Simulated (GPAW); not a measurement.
### Optical response of PbO (Litharge)

It takes space group P4/nmm (No. 129, tetragonal). Conventional cell: a = 3.990 Å, b = 3.990 Å, c = 5.010 Å, α = 90.00°, β = 90.00°, γ = 90.00°. Pb has 4 O at 2.33 Å nearest. Nearest to O lie 4 Pb at 2.33 Å. Farther neighbours and most contacts between anions are not listed.

```xyz
4
Lattice="3.9900 0.0000 0.0000 0.0000 3.9900 0.0000 0.0000 0.0000 5.0100" Properties=species:S:1:pos:R:3 pbc="T T T"
Pb    1.9950    0.0000    3.8076
Pb    0.0000    1.9950    1.2024
O     1.9950    1.9950    0.0000
O     0.0000    0.0000    0.0000
```

- method: DFT, PBE, plane-wave PAW (GPAW data sets), scalar-relativistic, RPA, optical limit (and 1 further level or step)
- program: GPAW 26.7.0
- settings of one run: response mesh 8×8×6, line width 0.15 eV, local field cutoff 50 eV, cutoff 500 eV, RPA kernel
- cost: 2 runs, 3.8 min in all on 1 thread of Arm Neoverse V1, shared host (the runs of this entry)
- notes: The database entry behind the starting cell differs from later determinations by our own check (an axis about 0.4 % long against later determinations). In this version of GPAW the matrix elements of the optical limit are incomplete, which can lower ε − 1 by up to a tenth where first-row anions or d states rule, and shift it by more in d metals. Excitons and phonon-assisted transitions are missing; PBE gaps are as a rule too small, which pulls the onset down and ε∞ up, while the missing spin-orbit coupling works the other way with such heavy atoms. Distinct maxima of Im ε, read by a parabola through the highest points, lie at 4.01 eV (11), 4.55 eV (10), 5.54 eV (6.1) and 6.69 eV (5.8) for E ∥ x.
- electronic dielectric constant ε∞, mean over x, y and z (by symmetry where fewer were run) (RPA): 6.32
- main peak of Im epsilon, first axis: 4.01 eV

At this level (PBE, RPA) PbO has a mean ε∞ = 6.32 and n = 2.59 at 1550 nm (E ∥ x), and Im ε peaks at 4.0 eV (E ∥ x). On the mesh the gap is 1.13 eV and the least direct gap 2.12 eV, so on this mesh the band edges lie at different points.

[Machine, clock and banner lines and Python warnings are left out of the logs.]

[Logs are printed without paths, hosts, clocks, repeated set-up lines and the standing remarks that a program may print on its own settings, such as how far it seeks lower states.]

[Hosts, paths, dates, database ids (printed as entryN), source tags and the programs' standing remarks are cut or masked in the printed files.]
